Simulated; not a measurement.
# H_F in LiF (Fm-3m), charge 0

How does the lattice of LiF (Fm-3m) respond to H_F at charge 0, and which states lie at the filling edge? The model is a cell of 54 host atoms with 1 F taken out and 1 H put in.

Method: plane-wave PAW DFT, PBEsol and HSE06; relaxation and single points of a defect supercell.

### Step 1. The starting structure

The cell holds 54 atoms: 27 Li, 26 F and 1 H. Cell: a = 8.499 Å, b = 8.499 Å, c = 8.499 Å, α = 60.0°, β = 60.0°, γ = 60.0°. It derives from LiF (space group Fm-3m). Nearest the centre at fractional (0.500, 0.500, 0.500): H28 at 0.00 Å, Li47 at 2.00 Å, Li45 at 2.00 Å, Li51 at 2.00 Å, Li35 at 2.00 Å, Li33 at 2.00 Å, Li29 at 2.00 Å, F44 at 2.83 Å.

Structure file:

```xyz
54
Lattice="0.0000 6.0099 6.0099 6.0099 0.0000 6.0099 6.0099 6.0099 0.0000" Properties=species:S:1:pos:R:3 pbc="T T T"
Li    0.0000    0.0000    0.0000
F     2.0033    2.0033    2.0033
Li    2.0033    2.0033    0.0000
F     4.0066    4.0066    2.0033
Li    4.0066    4.0066    0.0000
F     6.0099    6.0099    2.0033
Li    2.0033    0.0000    2.0033
F     4.0066    2.0033    4.0066
Li    4.0066    2.0033    2.0033
F     6.0099    4.0066    4.0066
Li    6.0099    4.0066    2.0033
F     8.0132    6.0099    4.0066
Li    4.0066    0.0000    4.0066
F     6.0099    2.0033    6.0099
Li    6.0099    2.0033    4.0066
F     8.0132    4.0066    6.0099
Li    8.0132    4.0066    4.0066
F    10.0165    6.0099    6.0099
Li    0.0000    2.0033    2.0033
F     2.0033    4.0066    4.0066
Li    2.0033    4.0066    2.0033
F     4.0066    6.0099    4.0066
Li    4.0066    6.0099    2.0033
F     6.0099    8.0132    4.0066
Li    2.0033    2.0033    4.0066
F     4.0066    4.0066    6.0099
Li    4.0066    4.0066    4.0066
H     6.0099    6.0099    6.0099
Li    6.0099    6.0099    4.0066
F     8.0132    8.0132    6.0099
Li    4.0066    2.0033    6.0099
F     6.0099    4.0066    8.0132
Li    6.0099    4.0066    6.0099
F     8.0132    6.0099    8.0132
Li    8.0132    6.0099    6.0099
F    10.0165    8.0132    8.0132
Li    0.0000    4.0066    4.0066
F     2.0033    6.0099    6.0099
Li    2.0033    6.0099    4.0066
F     4.0066    8.0132    6.0099
Li    4.0066    8.0132    4.0066
F     6.0099   10.0165    6.0099
Li    2.0033    4.0066    6.0099
F     4.0066    6.0099    8.0132
Li    4.0066    6.0099    6.0099
F     6.0099    8.0132    8.0132
Li    6.0099    8.0132    6.0099
F     8.0132   10.0165    8.0132
Li    4.0066    4.0066    8.0132
F     6.0099    6.0099   10.0165
Li    6.0099    6.0099    8.0132
F     8.0132    8.0132   10.0165
Li    8.0132    8.0132    8.0132
F    10.0165   10.0165   10.0165
```

Screening for the image-charge correction: ε∞ = 2.09, ε0 = 9.46, from a response run on this crystal (DFPT, PBEsol) at that run's own cell.

The cell's shortest repeat is 8.5 Å.

### Step 2. Relaxation, PBEsol

Each atom starts 0.05 Å or so off its site in a random direction: a symmetric start keeps its symmetry, and would miss off-centre moves and Jahn–Teller distortions. Forces are taken at one point at (¼, ¼, ¼).

Contents of q0.relax/input.yaml:

```yaml
crystal:
  lattice:
    - [0.0, 2.00329385, 2.00329385]
    - [2.00329385, 0.0, 2.00329385]
    - [2.00329385, 2.00329385, 0.0]
  atoms:
    - { symbol: Li, position: [0.0, 0.0, 0.0] }
    - { symbol: F, position: [0.5, 0.5, 0.5] }
  supercell: [3, 3, 3]
  defects: [{ substitution: { at: 27, symbol: H } }]
basis:
  ecutwfc: 420
  xc_grid: 2
hamiltonian:
  xc: pbesol
  pseudopotentials: { kind: paw, paw: { folder: soft_1 }, xc_functional: pbe }
kpoints:
  mp_grid: { grid: [1, 1, 1], shift: [0.25, 0.25, 0.25] }
scf:
  occupations: { method: fixed }
  max_iter: 80
output:
  forces: true
  charged_corrections:
    epsilon: 2.09
    static_epsilon: 9.46
    defect_position: [0.5, 0.5, 0.5]
relax:
  f_tol: 0.02
  max_steps: 60
  random_displacement: { amplitude: 0.05, seed: 3659 }
checkpoint:
  write: "../q0.relax.run"
  compress: false
  write_wavefunctions: true
  write_every: 100000
```

Command:

```
dft run input.yaml --threads 4 --pin off --max-ram 14131MiB --backend cpu --events-out ev --progress --plain --runs-dir out
```

Numbers of over 12 decimals in the logs are rounded to 6 here.

The program printed:

```text
[... repeated set-up lines and file paths are left out, and long positions are rounded to six places ...]
Engine: dft, aarch64-unknown-linux-gnu
Pseudopotentials: kind: paw
Pseudopotential: Li, paw, valence charge 3, recommended cutoff 420 eV (normal), soft_1/Li.paw
Pseudopotential: F, paw, valence charge 7, recommended cutoff 420 eV (normal), soft_1/F.paw
Pseudopotential: H, paw, valence charge 1, recommended cutoff 420 eV (normal), soft_1/H.paw
Functional definition: PBEsol
  exchange = pbesol_x
  correlation = pbesol_c
Crystal: 54 atoms, lattice volume = 434.138 Å³
Basis set: ecut = 420 eV, 8441 PW (Γ), exchange–correlation on 120×120×120 points (8 copies of the dense FFT grid, shifted against one another)
Bands: 186, of which v1, the nominal top of the filled ones, is band 132 counted from 1 (131 counted from 0)
Symmetry: 1 space group operations
k-points: 1
Non-local potential: Li, projectors of the file, l = 0: 3, l = 1: 2, l = 2: 1
Non-local potential: F, projectors of the file, l = 0: 2, l = 1: 2, l = 2: 1
Non-local potential: H, projectors of the file, l = 0: 2, l = 1: 1
PAW form: soft (Blöchl's): semilocal exchange-correlation on the pseudo side does not see the compensation charge
PAW frozen core: F, regenerated for the run's functional, and the local potential with it (the file was generated under x = pbe(κ = 0.804, μ = 0.219515), c = pbe(β = 0.066725))
PAW one-centre angular grid: Li, 110 points (default); XC on 64 Gauss nodes
PAW one-centre angular grid: F, 110 points (default); XC on 64 Gauss nodes
PAW one-centre angular grid: H, 110 points (default); XC on 64 Gauss nodes
Initial density: superposition of atomic densities (chi_scale 0.1, normalization cell, long waves kept (reshape's long-wave potential 0.36 eV rms))
Initial wavefunctions: pseudopotential atomic-orbital guess
Functional: x = pbesol(κ = 0.804, μ = 0.123457), c = pbesol(β = 0.046)
SCF iter   1: F=—  HF=-26389.381690 eV  |F-HF|=—  |Δ(HF+E_count)|=         —  Δρ=6.90e-2  dr2=1.46e1  ethr=3.10e-3  ⟨swp⟩=4.0  Hψ=615  notcnv=0  defer=50
preconditioner: auto → Resta (q_TF=auto, 2.511 Å⁻¹)  ε∞=2.8  [insulator: Δε(μ)=7.714 eV  Ē_g=19.321 eV  n_scr=112 (ndim 8)  ℏωp=25.8 eV  f_vac=0.000  ε∞_Penn≈2.8]
SCF iter   2: F=—  HF=-26389.103869 eV  |F-HF|=—  |Δ(HF+E_count)|=   2.78e-1  Δρ=3.54e-2  dr2=3.68e0  ethr=3.10e-3  ⟨swp⟩=2.0  Hψ=252  notcnv=0  defer=50
SCF iter   3: F=—  HF=-26389.489738 eV  |F-HF|=—  |Δ(HF+E_count)|=   3.86e-1  Δρ=1.40e-2  dr2=6.33e-1  ethr=1.39e-3  ⟨swp⟩=3.0  Hψ=308  notcnv=0  defer=50
SCF iter   4: F=—  HF=-26389.449493 eV  |F-HF|=—  |Δ(HF+E_count)|=   4.02e-2  Δρ=2.67e-3  dr2=1.89e-2  ethr=2.40e-4  ⟨swp⟩=2.0  Hψ=241  notcnv=0  defer=52
SCF iter   5: F=—  HF=-26389.462513 eV  |F-HF|=—  |Δ(HF+E_count)|=   1.30e-2  Δρ=8.63e-4  dr2=1.83e-3  ethr=7.18e-6  ⟨swp⟩=2.0  Hψ=274  notcnv=0  defer=52
SCF iter   6: F=—  HF=-26389.462504 eV  |F-HF|=—  |Δ(HF+E_count)|=   9.02e-6  Δρ=2.56e-4  dr2=1.81e-4  ethr=6.94e-7  ⟨swp⟩=2.0  Hψ=246  notcnv=0  defer=52
SCF iter   7: F=—  HF=-26389.462514 eV  |F-HF|=—  |Δ(HF+E_count)|=   9.61e-6  Δρ=4.65e-5  dr2=1.01e-5  ethr=6.86e-8  ⟨swp⟩=2.0  Hψ=224  notcnv=0  defer=52
SCF iter   8: F=-26389.462519 eV  HF=-26389.462519 eV  |F-HF|=2.22e-7  |Δ(HF+E_count)|=   5.27e-6  Δρ=1.51e-5  dr2=8.04e-7  ethr=3.79e-9  ⟨swp⟩=3.0  Hψ=451  notcnv=0
SCF 1 converged in 8 iterations: F = -26389.462519 eV  dr2 = 8.04e-7
  greatest PAW one-centre occupation: 1.000 electrons in one spin orbital (limit 2), on the Li atom at site 40 (counted from 0), in its partial waves of l = 0
relax step   1: F+E_penalty+E_count = -26389.46251870 eV  Δ(F+E_penalty+E_count) = +0.000e0 eV  max|allowed force component| = 3.828e-1 eV/Å  Δτ_max = 0.0000 Å  (8 SCF iters, dr2 threshold 1.00e-5 eV, accepted)
[... the SCF cycles and remarks between the steps are left out from here to the last step ...]
relax step   2: F+E_penalty+E_count = -26389.61774637 eV  Δ(F+E_penalty+E_count) = -1.552e-1 eV  max|allowed force component| = 2.384e-1 eV/Å  Δτ_max = 0.0879 Å  (5 SCF iters, dr2 threshold 9.16e-6 eV, accepted)
relax step   3: F+E_penalty+E_count = -26389.75383449 eV  Δ(F+E_penalty+E_count) = -1.361e-1 eV  max|allowed force component| = 1.076e-2 eV/Å  Δτ_max = 0.0537 Å  (6 SCF iters, dr2 threshold 3.55e-6 eV, accepted)
iter 1 solved again at ethr=5.84e-10 eV; its pass at ethr=3.10e-3 eV (dr2=1.54e-6 eV) is discarded
SCF iter   1: F=—  HF=-26389.754287 eV  |F-HF|=—  |Δ(HF+E_count)|=         —  Δρ=2.60e-5  dr2=1.54e-6  ethr=5.84e-10  ⟨swp⟩=1.0  Hψ=456  notcnv=0  defer=45
SCF iter   2: F=—  HF=-26389.753835 eV  |F-HF|=—  |Δ(HF+E_count)|=   4.52e-4  Δρ=4.89e-6  dr2=7.34e-8  ethr=3.79e-11  ⟨swp⟩=2.0  Hψ=595  notcnv=0
SCF iter   3: F=-26389.753835 eV  HF=-26389.753835 eV  |F-HF|=2.23e-8  |Δ(HF+E_count)|=   2.71e-8  Δρ=2.60e-6  dr2=2.53e-8  ethr=2.78e-11  ⟨swp⟩=2.0  Hψ=470  notcnv=0
SCF 4 converged in 3 iterations: F = -26389.753835 eV  dr2 = 2.53e-8
relax step   4: F+E_penalty+E_count = -26389.75383536 eV  Δ(F+E_penalty+E_count) = -8.681e-7 eV  max|allowed force component| = 1.076e-2 eV/Å  Δτ_max = 0.0000 Å  (3 SCF iters, accepted)
NSCF: frozen V_eff on 1 k-points
the band table was solved once a step of the walk had ended and its energy, with any forces and stress, was formed, with the checks that follow a solve (892 applications of the Hamiltonian). They found nothing against the state; [...]
SCF converged after 3 iterations
Free energy (F): -26389.753835 eV
Harris-Foulkes:  -26389.753835 eV  (|F-HF|=2.23e-8)
Internal energy: -26389.753835 eV  (E = F + TS)
E sigma→0 (E₀):  -26389.753835 eV
Fermi energy:    2.982190 eV
--- Per-component energies (eV) ---
  E_band       = -3136.678354
  E_kinetic    = 5637.981717
  E_local      = -17341.259244  (includes V_loc(G=0)·N_el)
  E_nonlocal   = 1753.176343
  E_hartree    = 6030.807261
  E_xc         = -2250.069939
  E_vxc        = -2906.962914  (∫ρ·V_xc dr)
  E_paw        = -5766.974596  (= ΣΔE_a)
  E_vpaw       = -2341.254364  (= ΣTr[D̂ρ^β])
  E_aug_tail   = 0.024952  (compensation charges beyond the density's cutoff)
  E_ewald      = -14454.543839
  E_core_change = 1.103509  (= ΣΔE_core)
  E_smearing   = -0.000000  (= −TS)
  E_closure    = -0.000000  (closes the sum)
  Σ components = -26389.753835   (vs F -26389.753835, Δ=0.00e0)
--- Forces (eV/Å), atoms counted from 1 ---
  atom   1  Li     0.00096528     0.00191880    -0.00224923
  atom   2  F      0.00360322     0.00038302    -0.00069200
  [... 7 atoms left out ...]
  atom  10  F      0.00271469     0.00857783     0.00374237
  [... 13 atoms left out ...]
  atom  24  F      0.00123569    -0.00763700     0.00335043
  [... 1 atom left out ...]
  atom  26  F      0.00684466     0.00321292    -0.00356529
  [... 1 atom left out ...]
  atom  28  H     -0.00302479     0.00143376     0.00079603
  atom  29  Li    -0.00536301    -0.00739304    -0.00433934
  [... 3 atoms left out ...]
  atom  33  Li    -0.00346753    -0.00453178     0.00182929
  [... 1 atom left out ...]
  atom  35  Li     0.00477412     0.00300950     0.00673360
  [... 9 atoms left out ...]
  atom  45  Li    -0.00783676    -0.00164742    -0.00773996
  [... 1 atom left out ...]
  atom  47  Li     0.00116628     0.01074716     0.00446781
  [... 3 atoms left out ...]
  atom  51  Li     0.00180729     0.00396209     0.01075598
  [... 3 atoms left out ...]
  max |Σ_I F_I| component: 2.74e-5 eV/Å
--- Band table (eV) ---
  k-point 0: bands = ["-39.3259", "-39.2973", "-39.2864", "-39.2850", [... 178 left out ...] "18.2747", "18.2757", "18.6553", "19.0193"]
--- Relaxed structure (4 steps of the walk, 4 accepted, 0 SCFs on fresh bases) ---
  F+E_penalty+E_count = -26389.75383536 eV   max|allowed force component| = 1.076e-2 eV/Å
  atoms:
    - { symbol: Li, position: [0.000812, 6.975026689822058e-5, -0.000855] }
    - { symbol: F, position: [0.167549, 0.166509, 0.165883] }
    [... 7 atoms left out ...]
    - { symbol: F, position: [0.167357, 0.499961, 0.499158] }
    [... 13 atoms left out ...]
    - { symbol: F, position: [0.500876, 0.166426, 0.832909] }
    [... 1 atom left out ...]
    - { symbol: F, position: [0.500970, 0.499921, 0.165741] }
    [... 1 atom left out ...]
    - { symbol: H, position: [0.500620, 0.500059, 0.499460] }
    - { symbol: Li, position: [0.333451, 0.332303, 0.666950] }
    [... 3 atoms left out ...]
    - { symbol: Li, position: [0.333166, 0.667260, 0.331983] }
    [... 1 atom left out ...]
    - { symbol: Li, position: [0.333219, 0.667358, 0.667030] }
    [... 9 atoms left out ...]
    - { symbol: Li, position: [0.668312, 0.332682, 0.331774] }
    [... 1 atom left out ...]
    - { symbol: Li, position: [0.668121, 0.332718, 0.666734] }
    [... 3 atoms left out ...]
    - { symbol: Li, position: [0.668071, 0.667341, 0.332134] }
    [... 3 atoms left out ...]
```

Elapsed: 14 s, on 4 threads of Arm Neoverse V1, shared host; peak memory 0.77 GiB; 51 s of CPU time.

Relaxation path:

```csv
step,energy less that of the first step (eV),largest force component (eV/Å)
1,0.0000,0.3828
2,-0.1552,0.2384
3,-0.2913,0.0108
4,-0.2913,0.0108
```

The atoms that moved most (Å, from the sites as typed, ahead of the random displacement, the mean shift of all atoms taken out):

```csv
atom,dx,dy,dz,length
Li35,0.011,0.000,-0.001,0.011
Li33,0.000,-0.010,-0.002,0.010
Li29,0.000,0.001,-0.010,0.010
Li45,-0.009,-0.001,0.001,0.009
Li47,0.001,0.008,0.000,0.008
Li51,0.001,0.000,0.008,0.008
```

The largest force component ends at 0.0108 eV/Å, within the tolerance of 0.02 eV/Å. The energy fell by 0.29 eV, counted from the randomly displaced start.

Neighbours of H28 at the end:

```csv
atom,distance (Å)
Li51,2.012
Li47,2.012
Li35,2.013
Li29,2.013
Li33,2.013
Li45,2.014
F12,2.834
F16,2.834
F10,2.834
F32,2.834
F30,2.834
F34,2.835
F24,2.835
F22,2.835
F26,2.835
F46,2.836
```

### Step 3. Geometry, HSE06

A change of functional changes the forces, most of all where a carrier localises, so the structure is relaxed again under HSE06.

The sampling is now the zone centre alone.

Contents of q0.hrelax/input.yaml:

```yaml
crystal:
  checkpoint: "../q0.relax.run"
  host: checkpoint
basis:
  ecutwfc: 420
  xc_grid: 2
hamiltonian:
  xc: hse06
  pseudopotentials: { kind: paw, paw: { folder: soft_1 } }
kpoints:
  mp_grid: { grid: [1, 1, 1] }
scf:
  occupations: { method: fixed }
  max_iter: 80
output:
  forces: true
  charged_corrections:
    epsilon: 2.09
    static_epsilon: 9.46
    defect_position: [0.5, 0.5, 0.5]
relax:
  f_tol: 0.03
  max_steps: 40
  escape_saddle: false
checkpoint:
  read: "../q0.relax.run"
  write: "../q0.hrelax.run"
  compress: false
  write_wavefunctions: true
  write_every: 100000
```

The program printed:

```text
[...]
Warning: checkpoint.read: hamiltonian.xc differs: saved pbesol, current hse06; the SCF iterates under this deck's functional from the saved state
crystal.checkpoint: the structure is that of <dir>, a `relax` run, at its step 4: its result, under pbesol at a charge of 0 e; 54 atoms read, 0 with a starting moment; this deck's functional is hse06; crystal.structure_sha256 for this input is
exact exchange: scf.exx.singularity resolves to wigner_seitz, which cuts the screened interaction at the faces of the exchange supercell's Wigner-Seitz cell, so that each pair interacts once, at the shortest of its separations (the periodic images that this [...]
[...]
davidson cushion auto → on  (no smearing: the cushion is to keep the highest requested band from converging to the state above it; pin scf.eigensolver.cushion to override)
Crystal: 54 atoms, lattice volume = 434.138 Å³
Basis set: ecut = 420 eV, 8441 PW (Γ), exchange–correlation on 120×120×120 points (8 copies of the dense FFT grid, shifted against one another)
Bands: 186, of which v1, the nominal top of the filled ones, is band 132 counted from 1 (131 counted from 0)
Symmetry: 1 space group operations
[...]
k-points: 1
[...]
SCF iter   7: F=-26641.270930 eV  HF=-26641.270930 eV  |F-HF|=4.59e-8  |Δ(HF+E_count)|=   6.28e-7  Δρ=2.97e-6  dr2=1.64e-8  ethr=1.29e-10  ⟨swp⟩=6.0  Hψ=576  notcnv=0
SCF 1 converged in 7 iterations: F = -26641.270930 eV  dr2 = 1.64e-8
[...]
Exchange kernel: α = 0.2500, screened, ω = 0.2079 Å⁻¹, Wigner–Seitz truncation, v(0) = 756.1773 eV·Å³, q-mesh 1×1×1, nearest image of the exchange supercell L = 8.50 Å, pair-density grid 36×36×36, without the augmentation charges, whose exchange is taken in [...]
Frozen-core exchange: fock
[...]
SCF iter   7: F=-26640.198661 eV  HF=-26640.198736 eV  |F-HF|=7.52e-5  |Δ(HF+E_count)|=   7.66e-5  Δρ=2.31e-5  dr2=5.42e-6  ethr=6.32e-9  ⟨swp⟩=4.0  Hψ=622  notcnv=0
SCF 2 stopped early in 7 iterations: F = -26640.198661 eV  dr2 = 5.42e-6
  Residual-converged pass: ⟨swp⟩=3.0  Hψ=363  notcnv=0  max |occ|·‖R‖ = 6.1e-6 eV (tolerance 6.7e-6 eV)  dr2=5.42e-6  dr2_onsite=1.20e-7  max |Δocc| = 0.0e0
hybrid outer 1: dexx = +6.155e-2 eV, tail = 1.13e-4 eV
SCF iter   1: F=—  HF=-26640.200348 eV  |F-HF|=—  |Δ(HF+E_count)|=         —  Δρ=4.92e-5  dr2=7.47e-6  ethr=2.14e-7  ⟨swp⟩=3.0  Hψ=485  notcnv=0
[...]
SCF iter   4: F=-26640.200348 eV  HF=-26640.200348 eV  |F-HF|=9.68e-10  |Δ(HF+E_count)|=   3.11e-8  Δρ=8.14e-7  dr2=1.84e-9  ethr=4.30e-11  ⟨swp⟩=3.0  Hψ=516  notcnv=0
SCF 3 converged in 4 iterations: F = -26640.200348 eV  dr2 = 1.84e-9
[...]
hybrid outer 2: dexx = +1.177e-6 eV, tail = 3.17e-8 eV, Δε = 5.81e-4 eV (about 1.00e-5 eV left of the loop's levels), ΔF = 1.34e-3 eV/Å (tail 1.86e-4)
relax step   1: F+E_penalty+E_count = -26640.20034825 eV  Δ(F+E_penalty+E_count) = +0.000e0 eV  max|allowed force component| = 2.651e-2 eV/Å  Δτ_max = 0.0000 Å  (18 SCF iters, accepted)
hybrid SCF converged: 2 outer / 11 inner (+7 warm-up), last move |dexx| = 1.18e-6 eV, tail = 3.17e-8 eV
Stability not checked: this state was not tested for a lower state beside it, because the functional holds exact exchange (a hybrid, or Hartree-Fock), whose exchange loop this test does not read (fock_operator; see scf.lower_state_search)
Free energy (F): -26640.200348 eV
[...]
Internal energy: -26640.200348 eV  (E = F + TS)
E sigma→0 (E₀):  -26640.200348 eV
Fermi energy:    1.919611 eV
[...]
--- Forces (eV/Å), atoms counted from 1 ---
  atom   1  Li     0.00082167     0.00186200    -0.00221215
  atom   2  F      0.00343498    -0.00003503    -0.00104233
  [... 7 atoms left out ...]
  atom  10  F      0.00452681     0.01136578     0.00672845
  [... 1 atom left out ...]
  atom  12  F     -0.00538486    -0.00151461     0.00975935
  [... 3 atoms left out ...]
  atom  16  F     -0.01151455     0.00755500    -0.00371971
  [... 11 atoms left out ...]
  atom  28  H     -0.00329368     0.00170507     0.00101569
  atom  29  Li    -0.00092157    -0.00267629    -0.02014803
  [... 3 atoms left out ...]
  atom  33  Li     0.00094240    -0.02016112     0.00621537
  [... 1 atom left out ...]
  atom  35  Li     0.02036811    -0.00142834     0.00216448
  [... 9 atoms left out ...]
  atom  45  Li    -0.02361460     0.00289106    -0.00316141
  [... 1 atom left out ...]
  atom  47  Li    -0.00328190     0.02650356    -0.00003400
  [... 3 atoms left out ...]
  atom  51  Li    -0.00252365    -0.00064946     0.02650567
  [... 3 atoms left out ...]
  max |Σ_I F_I| component: 2.78e-5 eV/Å
--- Band table (eV) ---
[...]
guard bands above this table: 17 of the run's 186 bands. The solve was not asked for them (output.publish_guard_bands: true or output.eigenvalues: true publishes all)
--- Relaxed structure (1 steps of the walk, 1 accepted, 0 SCFs on fresh bases) ---
  F+E_penalty+E_count = -26640.20034825 eV   max|allowed force component| = 2.651e-2 eV/Å
  atoms:
    - { symbol: Li, position: [0.000812, 6.975026689822058e-5, -0.000855] }
    - { symbol: F, position: [0.167549, 0.166509, 0.165883] }
    [... 7 atoms left out ...]
    - { symbol: F, position: [0.167357, 0.499961, 0.499158] }
    [... 1 atom left out ...]
    - { symbol: F, position: [0.167255, 0.499910, 0.832917] }
    [... 3 atoms left out ...]
    - { symbol: F, position: [0.167279, 0.833569, 0.499411] }
    [... 11 atoms left out ...]
    - { symbol: H, position: [0.500620, 0.500059, 0.499460] }
    - { symbol: Li, position: [0.333451, 0.332303, 0.666950] }
    [... 3 atoms left out ...]
    - { symbol: Li, position: [0.333166, 0.667260, 0.331983] }
    [... 1 atom left out ...]
    - { symbol: Li, position: [0.333219, 0.667358, 0.667030] }
    [... 9 atoms left out ...]
    - { symbol: Li, position: [0.668312, 0.332682, 0.331774] }
    [... 1 atom left out ...]
    - { symbol: Li, position: [0.668121, 0.332718, 0.666734] }
    [... 3 atoms left out ...]
    - { symbol: Li, position: [0.668071, 0.667341, 0.332134] }
    [... 3 atoms left out ...]
```

It took 28 s on 4 threads; peak memory 0.91 GiB.

Hardly anything moved in the relaxation; the energy changed by under 0.2 meV an atom.

The largest force component ends at 0.0265 eV/Å, within the tolerance of 0.03 eV/Å.

(Continued in part 2 of 2.)

[Logs are printed without paths, hosts, clocks, repeated set-up lines and the standing remarks that a program may print on its own settings, such as how far it seeks lower states.]

[Hosts, paths, dates, database ids (printed as entryN), source tags and the programs' standing remarks are cut or masked in the printed files.]

[A defect's name tells the site on which it was built; relaxed atoms can leave that site.]

[For some hosts the program warned that the k-mesh of the response run may be too coarse for force constants and the static dielectric constant; such warnings are not shown here.]
